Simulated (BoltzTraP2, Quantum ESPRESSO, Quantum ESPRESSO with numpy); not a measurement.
# Band extrema and thermoelectric coefficients of ZrSe2

Wanted: the gap, valleys, effective masses and constant-relaxation-time transport of ZrSe2.

Method: DFT PBE, scalar-relativistic, plane waves, PseudoDojo norm-conserving pseudopotentials, in Quantum ESPRESSO 7.5.

The experiments to compare with:

“Stress-Tuned Optical Transitions in Layered 1T-MX2 (M= Hf, Zr, Sn; X= S, Se) Crystals” (2022, arxiv:2210.12074) quotes from earlier work for ZrSe2, 1T octahedral layered (bulk crystal): band gap (fundamental indirect gap, quoted from earlier experiment) 1.2 eV [Literature value; other experiments cited in the same table give 1.10 and 1.18 eV.].

Most raw output is cut from this account.

The database entry behind the starting cell differs from later determinations by our own check (c about 0.8 % long), so it need not match the best structure at ambient conditions.

## 1. Starting point

The structure is trigonal, space group P-3m1 (No. 164). The conventional cell has a = 3.798 Å, b = 3.798 Å, c = 6.192 Å, α = 90.00°, β = 90.00°, γ = 120.00°. Zr has 6 Se at 2.68 Å nearest. Se has 3 Zr at 2.68 Å nearest. Farther neighbours and most contacts between anions are not listed.

As a file:

```cif
data_structure
_symmetry_space_group_name_H-M 'P-3m1'
_symmetry_Int_Tables_number 164
_cell_length_a 3.7980
_cell_length_b 3.7980
_cell_length_c 6.1920
_cell_angle_alpha 90.000
_cell_angle_beta 90.000
_cell_angle_gamma 120.000
_cell_volume 77.35
loop_
_atom_site_label
_atom_site_type_symbol
_atom_site_symmetry_multiplicity
_atom_site_Wyckoff_symbol
_atom_site_fract_x
_atom_site_fract_y
_atom_site_fract_z
_atom_site_occupancy
Zr1 Zr 1 a 0.00000 0.00000 0.00000 1
Se1 Se 2 d 0.33333 0.66667 0.25000 1
```

## 2. A first look on a coarse mesh

A coarse mesh with broad smearing shows cheaply whether there is a gap and how far the cell is from rest. The later settings follow from it.

probe.in reads:

```
 &control
    calculation='scf',
    prefix='x',
    outdir='./tmp',
    pseudo_dir='./pseudo',
    tprnfor=.true.,
    tstress=.true.,
    verbosity='high',
 /
 &system
    ibrav=0,
    nat=3,
    ntyp=2,
    ecutwfc=86.0,
    occupations='smearing',
    smearing='gaussian',
    degauss=0.01,
 /
 &electrons
    conv_thr=1.0d-07,
    mixing_beta=0.7,
    electron_maxstep=100,
 /
ATOMIC_SPECIES
 Zr     91.2240  Zr.upf
 Se     78.9710  Se.upf
CELL_PARAMETERS angstrom
     3.798000000    0.000000000    0.000000000
    -1.899000000    3.289164000    0.000000000
     0.000000000    0.000000000    6.192000000
ATOMIC_POSITIONS crystal
 Zr     0.000000000   0.000000000   0.000000000
 Se     0.333333000   0.666667000   0.250000000
 Se     0.666667000   0.333333000   0.750000000
K_POINTS automatic
 6 6 4 0 0 0
```

Started as:

```
$ OMP_NUM_THREADS=1 mpirun -n 8 pw.x -nk 8 -in probe.in > probe.out
```

It took 13 s on 8 MPI ranks of AMD EPYC 7R43, shared host; peak memory 0.1 GiB; 98 s of CPU time.

This step gave:

```yaml
free_energy: -7979.4867 eV
energy_per_atom: -2659.8288 eV
volume_per_atom: 25.78 Å³
pressure: 2.045 GPa
gap_on_the_ground_state_mesh: 0.3605 eV
```

Force by atom:

```tsv
atom	x (eV/Å)	y (eV/Å)	z (eV/Å)	size
Zr1	0.000	0.000	0.000	0.000
Se2	0.000	0.000	0.279	0.279
Se3	0.000	0.000	-0.279	0.279
```

The cell starts compressed (2.0 GPa), and the mesh shows a gap of 0.36 eV.

## 3. Ground state

The self-consistent density of the unstrained cell, on which its band runs build.

scf.in, as its differences from probe.in of step 2:

```diff
@@ -7,3 +7,2 @@
     tstress=.true.,
-    verbosity='high',
  /
@@ -14,8 +13,7 @@
     ecutwfc=86.0,
-    occupations='smearing',
-    smearing='gaussian',
-    degauss=0.01,
+    occupations='fixed',
+    nbnd=24,
  /
  &electrons
-    conv_thr=1.0d-07,
+    conv_thr=1.0d-12,
     mixing_beta=0.7,
@@ -35,2 +33,2 @@
 K_POINTS automatic
- 6 6 4 0 0 0
+ 12 12 6 0 0 0
```

Started as:

```
$ OMP_NUM_THREADS=1 mpirun -n 8 pw.x -nk 8 -in scf.in > scf.out
```

The job ended after 78 s (8 MPI ranks; peak memory 0.13 GiB).

This step gave:

- free energy: -7979.5044 eV
- energy per atom: -2659.8348 eV
- pressure: 1.942 GPa
- gap on the ground-state mesh: 0.3698 eV

Force by atom:

```tsv
atom	x (eV/Å)	y (eV/Å)	z (eV/Å)	size
Zr1	0.000	0.000	0.000	0.000
Se2	0.000	0.000	0.291	0.291
Se3	0.000	0.000	-0.291	0.291
```

At this level the gap is 0.37 eV on the k-mesh of the self-consistent run, which can miss the band edges.

## 4. Bands over the whole zone

A mesh of 18×18×10 points at fixed density shows where the extrema lie and feeds the interpolation.

nscf.in, as its differences from scf.in of step 3:

```diff
@@ -1,3 +1,4 @@
  &control
-    calculation='scf',
+  verbosity = 'high'
+    calculation='nscf',
     prefix='x',
@@ -5,6 +6,5 @@
     pseudo_dir='./pseudo',
-    tprnfor=.true.,
-    tstress=.true.,
  /
  &system
+  nbnd = 31
     ibrav=0,
@@ -14,5 +14,6 @@
     occupations='fixed',
-    nbnd=24,
  /
  &electrons
+  diago_full_acc = .true.
+  diago_thr_init = 1.0d-9
     conv_thr=1.0d-12,
@@ -33,2 +34,2 @@
 K_POINTS automatic
- 12 12 6 0 0 0
+ 18 18 10 0 0 0
```

Started as:

```
$ OMP_NUM_THREADS=1 mpirun -n 8 pw.x -nk 8 -in nscf.in > nscf.out
```

Run time: 90 s. Hardware: 8 MPI ranks; peak memory 0.08 GiB.

This step gave:

| Item | Value |
| --- | --- |
| gap on the band mesh | 0.3659 eV |

## 5. Search between mesh points

An extremum need not lie on a mesh point. Small steps around each candidate give slope and curvature, and a Newton step moves towards the true extremum.

bands.in reads:

```
 &control
  verbosity = 'high'
    calculation='bands',
    prefix='x',
    outdir='./tmp',
    pseudo_dir='./pseudo',
 /
 &system
  nbnd = 31
    ibrav=0,
    nat=3,
    ntyp=2,
    ecutwfc=86.0,
    occupations='fixed',
 /
 &electrons
  diago_full_acc = .true.
  diago_thr_init = 1.0d-9
    conv_thr=1.0d-12,
    mixing_beta=0.7,
    electron_maxstep=100,
 /
ATOMIC_SPECIES
 Zr     91.2240  Zr.upf
 Se     78.9710  Se.upf
CELL_PARAMETERS angstrom
     3.798000000    0.000000000    0.000000000
    -1.899000000    3.289164000    0.000000000
     0.000000000    0.000000000    6.192000000
ATOMIC_POSITIONS crystal
 Zr     0.000000000   0.000000000   0.000000000
 Se     0.333333000   0.666667000   0.250000000
 Se     0.666667000   0.333333000   0.750000000
K_POINTS crystal
 19
   0.000000000  0.055555556  0.000000000 1
   0.030668605  0.040221253  0.000000000 1
   0.000000000  0.082115342  0.000000000 1
   0.000000000  0.055555556  0.050000000 1
   0.021685978  0.063493172  0.000000000 1
   0.021685978  0.025931961  0.000000000 1
   0.021685978  0.044712566  0.035355339 1
   0.021685978  0.044712566 -0.035355339 1
   0.000000000  0.074336161  0.035355339 1
   0.000000000  0.074336161 -0.035355339 1
  -0.030668605  0.070889858  0.000000000 1
   0.000000000  0.028995769  0.000000000 1
   0.000000000  0.055555556 -0.050000000 1
  -0.021685978  0.047617939  0.000000000 1
  -0.021685978  0.085179150  0.000000000 1
  -0.021685978  0.066398545 -0.035355339 1
  -0.021685978  0.066398545  0.035355339 1
   0.000000000  0.036774950 -0.035355339 1
   0.000000000  0.036774950  0.035355339 1
```

Started as:

```
$ OMP_NUM_THREADS=1 mpirun -n 8 pw.x -nk 8 -in bands.in > bands.out
```

The job ended after 8.1 s (8 MPI ranks; peak memory 0.08 GiB; 62 s of CPU time).

## 6. Search between mesh points

bands.in reads:

```
 &control
  verbosity = 'high'
    calculation='bands',
    prefix='x',
    outdir='./tmp',
    pseudo_dir='./pseudo',
 /
 &system
  nbnd = 31
    ibrav=0,
    nat=3,
    ntyp=2,
    ecutwfc=86.0,
    occupations='fixed',
 /
 &electrons
  diago_full_acc = .true.
  diago_thr_init = 1.0d-9
    conv_thr=1.0d-12,
    mixing_beta=0.7,
    electron_maxstep=100,
 /
ATOMIC_SPECIES
 Zr     91.2240  Zr.upf
 Se     78.9710  Se.upf
CELL_PARAMETERS angstrom
     3.798000000    0.000000000    0.000000000
    -1.899000000    3.289164000    0.000000000
     0.000000000    0.000000000    6.192000000
ATOMIC_POSITIONS crystal
 Zr     0.000000000   0.000000000   0.000000000
 Se     0.333333000   0.666667000   0.250000000
 Se     0.666667000   0.333333000   0.750000000
K_POINTS crystal
 19
   0.000000000  0.059565353  0.001162354 1
   0.010222868  0.054453919  0.001162354 1
   0.000000000  0.068418615  0.001162354 1
   0.000000000  0.059565353  0.017829021 1
   0.007228659  0.062211225  0.001162354 1
   0.007228659  0.049690822  0.001162354 1
   0.007228659  0.055951023  0.012947467 1
   0.007228659  0.055951023 -0.010622759 1
   0.000000000  0.065825555  0.012947467 1
   0.000000000  0.065825555 -0.010622759 1
  -0.010222868  0.064676787  0.001162354 1
   0.000000000  0.050712091  0.001162354 1
   0.000000000  0.059565353 -0.015504312 1
  -0.007228659  0.056919481  0.001162354 1
  -0.007228659  0.069439885  0.001162354 1
  -0.007228659  0.063179683 -0.010622759 1
  -0.007228659  0.063179683  0.012947467 1
   0.000000000  0.053305151 -0.010622759 1
   0.000000000  0.053305151  0.012947467 1
```

Wall time 7.5 s (8 MPI ranks); peak memory 0.08 GiB; 57 s of CPU time.

## 7. Effective masses

Central differences along 13 directions give the curvature at each extremum. Two step lengths are used, which the caption names.

bands.in reads:

```
 &control
  verbosity = 'high'
    calculation='bands',
    prefix='x',
    outdir='./tmp',
    pseudo_dir='./pseudo',
 /
 &system
  nbnd = 31
    ibrav=0,
    nat=3,
    ntyp=2,
    ecutwfc=86.0,
    occupations='fixed',
 /
 &electrons
  diago_full_acc = .true.
  diago_thr_init = 1.0d-9
    conv_thr=1.0d-12,
    mixing_beta=0.7,
    electron_maxstep=100,
 /
ATOMIC_SPECIES
 Zr     91.2240  Zr.upf
 Se     78.9710  Se.upf
CELL_PARAMETERS angstrom
     3.798000000    0.000000000    0.000000000
    -1.899000000    3.289164000    0.000000000
     0.000000000    0.000000000    6.192000000
ATOMIC_POSITIONS crystal
 Zr     0.000000000   0.000000000   0.000000000
 Se     0.333333000   0.666667000   0.250000000
 Se     0.666667000   0.333333000   0.750000000
K_POINTS crystal
 159
   0.000000000 -0.500000000 -0.500000000 1
   0.024178819 -0.512089409 -0.500000000 1
   0.000000000 -0.479060532 -0.500000000 1
   0.000000000 -0.500000000 -0.460580504 1
   0.017097007 -0.493742063 -0.500000000 1
   0.017097007 -0.523354944 -0.500000000 1
   0.017097007 -0.508548503 -0.472126207 1
   0.017097007 -0.508548503 -0.527873793 1
      [... 151 more points cut here ...]
```

Run time: 37 s. Hardware: 8 MPI ranks; peak memory 0.08 GiB.

This step gave:

```
gap                             : 0.3657 eV
least direct gap at the extrema : 1.117 eV
```

Principal masses from central differences at 0.008 and 0.03 1/Å; none where several bands meet, where no mass tensor could be fitted or where the gap at the point is too small for a parabola; 0.04 and 0.08 1/Å away from Γ, where the plane-wave count jumps with k. Band extrema:

```tsv
band	point	k1	k2	k3	valleys in the zone	degeneracy	E - E_VBM (eV)	direct gap there (eV)	m1 (m_e)	m2 (m_e)	m3 (m_e)	DOS mass of one valley (m_e)	conductivity mass (m_e)	non-parabolicity (1/eV)
conduction	L	0	-0.5	-0.5	3	1	0.3657	1.351	0.236	0.676	2.56	0.742	0.491	-
conduction	A	0	0	-0.5	1	2	1.015	1.245	-	-	-	-	-	-
valence	(0,0.06,0)	0	0.0611	0.0013	6	1	0	1.117	0.192	2.39	36.1	2.55	0.531	-
```

Cartesian directions of the cell. Directional masses, by row:

```tsv
band	point	branch from the edge	offset from the edge (eV)	m along 100 (m_e)	m along 010 (m_e)	m along 001 (m_e)	m along 110 (m_e)	m along 101 (m_e)	m along 011 (m_e)	m along 111 (m_e)
conduction	L	1	0	0.238	1.17	1	0.391	0.38	2.59	0.595
conduction	A	1	0	0.446	0.473	14.1	0.46	0.874	0.982	0.636
conduction	A	2	0	0.294	0.283	14.1	0.288	0.554	0.518	0.437
valence	(0,0.06,0)	1	0	20.8	2.32	0.193	4.6	0.384	0.386	0.576
```

The refined gap is 0.366 eV, 4 meV under the value on the ground-state mesh, which misses an extremum.

## 8. Transport from the interpolated bands

The bands are interpolated by star functions and summed on a fine mesh. With rigid bands and one relaxation time τ, the Seebeck coefficient is free of τ and the conductivities scale with it.

This step: DFT PBE, scalar-relativistic, plane waves, PseudoDojo norm-conserving pseudopotentials (Quantum ESPRESSO with numpy post-processing).

This step gave:

```
hole density-of-states mass at 300 K     : 1.97 m_e, all valleys
electron density-of-states mass at 300 K : 1.68 m_e, all valleys; rough where light
gap used                                 : 0.3657 eV
```

Rigid bands, constant relaxation time; rows that the mesh does not resolve are left out; y agrees with x. Transport, by row, the first 40 of 48 rows:

```tsv
T (K)	doping (cm^-3, + holes)	mu - E_VBM (eV)	S x (uV/K)	S z (uV/K)	sigma/tau x (1/(Ω m s))	sigma/tau z (1/(Ω m s))	kappa_e/tau x (W/(m K s))	kappa_e/tau z (W/(m K s))	S² sigma/tau x (W/(m K² s))	S² sigma/tau z (W/(m K² s))	R_H, B along z (cm³/C)	Lorenz number (1e-8 V²/K²)	conductivity mass (m_e)	minority/majority carriers	mean S with tau ~ 1/DOS (uV/K)
300	-1.00e21	0.5398	-75	-30	5.91e19	9.85e18	4.18e14	6.10e13	3.32e11	8.85e9	-0.00266	2.33	0.66	5.90e-11	-27.3
300	-3.00e20	0.4492	-119.5	-88.9	1.88e19	4.83e18	1.30e14	2.65e13	2.69e11	3.81e10	-0.0099	2.25	0.598	6.60e-9	-62.8
300	-1.00e20	0.3961	-185.8	-161.8	6.51e18	1.91e18	4.20e13	9.66e12	2.25e11	4.99e10	-0.0312	2.09	0.567	1.50e-7	-126.4
300	-3.00e19	0.3549	-277.4	-255.9	1.99e18	6.12e17	1.23e13	2.96e12	1.53e11	4.01e10	-0.106	2	0.553	2.50e-6	-215.8
300	-1.00e19	0.3234	-368.3	-347.4	6.67e17	2.08e17	4.05e12	1.01e12	9.05e10	2.51e10	-0.318	1.97	0.548	2.60e-5	-305.8
300	-3.00e18	0.2912	-470.5	-447.3	2.01e17	6.30e16	1.22e12	3.84e11	4.44e10	1.26e10	-1.06	2.03	0.546	3.00e-4	-407.4
300	-1.00e18	0.2626	-563.7	-518.1	6.71e16	2.14e16	4.40e11	3.62e11	2.13e10	5.75e9	-3.17	2.66	0.544	0.0027	-497.2
300	-1.00e17	0.208	-678.7	116.1	8.52e15	5.51e15	3.29e11	1.05e12	3.92e9	74200000	-23.2	25.2	-	0.18	-423.8
300	1.00e17	0.1639	45.4	660.2	3.36e15	1.66e16	7.26e11	4.04e11	6930000	7.25e9	2.51	26.5	-	0.18	492.2
300	1.00e18	0.1093	588.8	522.4	1.56e16	1.33e17	2.60e11	5.62e11	5.40e9	3.62e10	11.6	2.2	0.517	0.0027	522.4
300	3.00e18	0.0807	511.5	428.5	4.64e16	3.96e17	3.76e11	1.57e12	1.21e10	7.27e10	3.99	1.58	0.519	3.00e-4	431.2
300	1.00e19	0.0483	409.5	324.9	1.57e17	1.31e18	1.12e12	5.25e12	2.64e10	1.38e11	1.2	1.54	0.52	2.50e-5	327.7
300	3.00e19	0.0162	314.4	230.7	4.96e17	3.85e18	3.52e12	1.62e13	4.91e10	2.05e11	0.4	1.6	0.524	2.40e-6	232.8
300	1.00e20	-0.0288	211	130.5	1.96e18	1.19e19	1.42e13	5.77e13	8.72e10	2.02e11	0.122	1.82	0.535	1.30e-7	129.8
300	3.00e20	-0.0978	127.9	59.3	8.54e18	2.84e19	6.12e13	1.75e14	1.40e11	9.99e10	0.043	2.18	0.558	3.00e-9	52.3
300	1.00e21	-0.2321	61.9	25.1	4.43e19	5.66e19	3.03e14	4.01e14	1.69e11	3.56e10	0.0111	2.31	0.582	4.90e-12	26
600	-1.00e21	0.5206	-129.3	-67.5	5.77e19	8.31e18	7.07e14	8.19e13	9.64e11	3.79e10	-0.00261	2.02	0.684	6.60e-6	-72.1
600	-3.00e20	0.4155	-205.8	-147.8	1.81e19	3.65e18	2.28e14	3.31e13	7.66e11	7.97e10	-0.00935	2.05	0.638	1.70e-4	-130.7
600	-1.00e20	0.3437	-287.6	-221.4	6.16e18	1.40e18	8.08e13	2.23e13	5.09e11	6.88e10	-0.0288	2.24	0.618	0.002	-206.6
600	-3.00e19	0.2768	-374.7	-195.7	1.92e18	5.21e17	3.77e13	3.92e13	2.70e11	1.99e10	-0.0915	4.38	0.596	0.024	-269.3
600	-1.00e19	0.2264	-395.6	91.1	7.92e17	3.76e17	4.42e13	5.34e13	1.24e11	3.12e9	-0.187	12.1	-	0.16	-187.8
600	-3.00e18	0.195	-313.9	283.2	5.00e17	4.63e17	6.09e13	4.48e13	4.93e10	3.72e10	-0.167	19	-	0.54	-1.3
600	-1.00e18	0.1844	-255.6	321.5	4.46e17	5.27e17	6.69e13	4.03e13	2.91e10	5.45e10	-0.105	20.4	-	0.81	72.6
600	-1.00e17	0.1796	-223.2	334.5	4.28e17	5.64e17	6.93e13	3.83e13	2.13e10	6.31e10	-0.0636	20.8	-	0.98	105.2
600	1.00e17	0.1785	-215.5	337	4.24e17	5.72e17	6.98e13	3.78e13	1.97e10	6.50e10	-0.0532	20.8	-	0.98	112.2
600	1.00e18	0.1736	-179	346.7	4.10e17	6.15e17	7.19e13	3.59e13	1.31e10	7.39e10	-0.00223	20.9	-	0.81	142.5
600	3.00e18	0.1631	-90.9	359.9	3.91e17	7.25e17	7.48e13	3.20e13	3.23e9	9.39e10	0.129	20.1	-	0.54	200.1
600	1.00e19	0.1313	172.8	355.5	4.32e17	1.25e18	6.87e13	2.50e13	1.29e10	1.57e11	0.476	12.8	-	0.16	291.9
600	3.00e19	0.0797	340.6	293.1	8.63e17	3.10e18	4.23e13	3.10e13	1.00e11	2.66e11	0.385	3.99	0.538	0.023	279.5
600	1.00e20	0.0083	290.6	197.3	2.88e18	9.52e18	4.65e13	8.50e13	2.44e11	3.70e11	0.131	1.94	0.554	0.0018	191.6
600	3.00e20	-0.0769	200.8	114.8	1.02e19	2.43e19	1.32e14	2.49e14	4.11e11	3.21e11	0.0417	1.91	0.567	1.20e-4	108.5
600	1.00e21	-0.2217	106.8	53.2	4.42e19	5.41e19	5.44e14	6.86e14	5.04e11	1.53e11	0.0109	2.08	0.593	2.10e-6	51.5
900	-1.00e21	0.4918	-166.9	-96.7	5.54e19	6.95e18	9.14e14	1.11e14	1.55e12	6.50e10	-0.00257	1.83	0.718	4.80e-4	-109.1
900	-3.00e20	0.3651	-253	-140.6	1.74e19	2.97e18	3.47e14	1.27e14	1.12e12	5.88e10	-0.00872	2.41	0.675	0.008	-170.8
900	-1.00e20	0.2745	-305.5	-3.4	6.52e18	1.72e18	2.88e14	2.14e14	6.09e11	19300000	-0.0209	5.95	-	0.072	-167.3
900	-3.00e19	0.2083	-251.1	203	3.40e18	1.96e18	4.13e14	2.02e14	2.14e11	8.07e10	-0.0172	13	-	0.37	-19.8
900	-1.00e19	0.1825	-176.8	249.3	2.86e18	2.37e18	4.72e14	1.76e14	8.94e10	1.47e11	0.00261	15.4	-	0.71	64.2
900	-3.00e18	0.1731	-140.9	259.6	2.74e18	2.58e18	4.90e14	1.67e14	5.44e10	1.74e11	0.0137	15.8	-	0.9	93.2
900	-1.00e18	0.1703	-129.9	262	2.71e18	2.64e18	4.94e14	1.64e14	4.57e10	1.81e11	0.0172	15.9	-	0.97	101.1
900	-1.00e17	0.1691	-124.8	263	2.70e18	2.67e18	4.96e14	1.63e14	4.20e10	1.85e11	0.0188	15.9	-	1	104.6
```

Mean of the diagonal. Table of Seebeck coefficient by p-type doping:

```tsv
p-type doping (cm^-3)	300 K (μV/K)	600 K (μV/K)	900 K (μV/K)
1.0e17	250	-31.3	5.3
1.0e18	567	-3.8	9
3.0e18	484	59.4	17.3
1.0e19	381	234	46.8
3.0e19	286	325	126
1.0e20	184	260	237
3.0e20	105	172	206
1.0e21	49.6	88.9	120
```

(Part 1 of 2 ends here.)

[Launcher and loader lines and one remark on files are left out of these logs.]

[Logs are printed without paths, hosts, clocks, repeated set-up lines and the standing remarks that a program may print on its own settings, such as how far it seeks lower states.]

[Hosts, paths, dates, database ids (printed as entryN), source tags and the programs' standing remarks are cut or masked in the printed files.]
